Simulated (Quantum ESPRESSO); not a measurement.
Computed results, one entry a study.

InP (F-43m): what a setting does to the phonons. The structure is cubic, space group F-43m (No. 216). Conventional cell: a = 5.823 Å, b = 5.823 Å, c = 5.823 Å, α = 90.00°, β = 90.00°, γ = 90.00°. In has 4 P at 2.52 Å nearest. P has 4 In at 2.52 Å nearest. Farther neighbours are not listed. The calculation used DFT LDA, scalar-relativistic, plane waves, PseudoDojo norm-conserving pseudopotentials in Quantum ESPRESSO 7.5, with cutoff 70 Ry, 12×12×12 k-mesh, fixed occupations, response threshold 1.00e-18, field response on, q point (0, 0, 0) in one of its runs. The space group after relaxation is F-43m, the volume per atom is 24.7 Å³ and the gap on the k-mesh is 0.595 eV. The highest optical zone-centre mode (no LO-TO term) is 304.2 cm⁻¹, the highest mode moved by the LO-TO term (probably not converged in the k mesh) is 334.1 cm⁻¹ and the mean high-frequency dielectric constant (probably not converged in the k mesh) is 13.2. The largest Born charge in size (third of the trace) (probably not converged in the k mesh) is 2.49 e. The mean static dielectric constant (probably not converged in the k mesh) is 15.9. The imaginary optical modes at the zone centre (no q mesh in this session) are none and the shift between the two tightest values of ecutwfc is 0 cm⁻¹. The shift between the two tightest values of k divisions is 0.23 cm⁻¹. The step to the tightest k divisions moves no mode (acoustic ones at Γ apart) by more than 0.25 cm⁻¹, and from k divisions 6 on these modes hold within 1 cm⁻¹ of the tightest run. Over the series in k divisions the highest listed mode runs from 304.2 to 313.2 cm⁻¹ and the CPU time spans a factor of 5.0. The database entry behind the starting cell differs from later determinations by our own check (0.1 to 0.3 % short, probably kX units). The field response is not converged in its k mesh. Loose values of ecutwfc turn the lowest mode imaginary, an artefact that vanishes at the tightest setting. ε∞, the Born charges and what follows from them are probably not converged in the k mesh. These are harmonic frequencies at zero temperature: anharmonic shifts and linewidths and thermal expansion are left out.

```
CELL_PARAMETERS angstrom
-2.91135 0.00000 2.91135
0.00000 2.91135 2.91135
-2.91135 2.91135 0.00000
ATOMIC_POSITIONS crystal
In 0.00000 0.00000 0.00000
P 0.25000 0.25000 0.25000
```

Wall times in the study that this comes from, which may hold more runs than are used here (LDA, InP, 2 atoms), on shared hosts:

| program | run | k-mesh | cutoff | hardware | runs | wall time |
| --- | --- | --- | --- | --- | --- | --- |
| Quantum ESPRESSO's pw.x | SCF | 2×2×2 to 16×16×16 | 24 Ry to 88 Ry | 4 MPI ranks of Intel Xeon Platinum 8259CL at 2.50GHz (Skylake/Cascade Lake) | 23 | 2.7 to 47 s each |
| Quantum ESPRESSO's pw.x | cell relaxation | 12×12×12 | 84 Ry | 4 MPI ranks of Intel Xeon Platinum 8259CL at 2.50GHz (Skylake/Cascade Lake) | 1 | 2.5 min |
| Quantum ESPRESSO's ph.x | phonons by linear response | 12×12×12 | 56 Ry to 88 Ry | 4 MPI ranks of Intel Xeon Platinum 8259CL at 2.50GHz (Skylake/Cascade Lake) | 4 | 5.3 to 11 min each |
| Quantum ESPRESSO's dynmat.x | zone-centre modes, IR and Raman | 12×12×12 | 70 Ry | 1 thread of Intel Xeon Platinum 8259CL at 2.50GHz (Skylake/Cascade Lake) | 2 | 0.6 to 0.62 s each |
| Quantum ESPRESSO's ph.x | phonons by linear response (altered settings) | 2×2×2 to 12×12×12 | 24 Ry to 70 Ry | 4 MPI ranks of Intel Xeon Platinum 8259CL at 2.50GHz (Skylake/Cascade Lake) | 8 | 48 s to 4.1 min each |

Each time is that of one step. Some steps read the files of earlier runs, which need not all be listed here.

[Host names and launcher messages were left out of these logs when they were recorded.]

[Logs are printed without paths, hosts, clocks, repeated set-up lines and the standing remarks that a program may print on its own settings, such as how far it seeks lower states.]

[Hosts, paths, dates, database ids (printed as entryN), source tags and the programs' standing remarks are cut or masked in the printed files.]
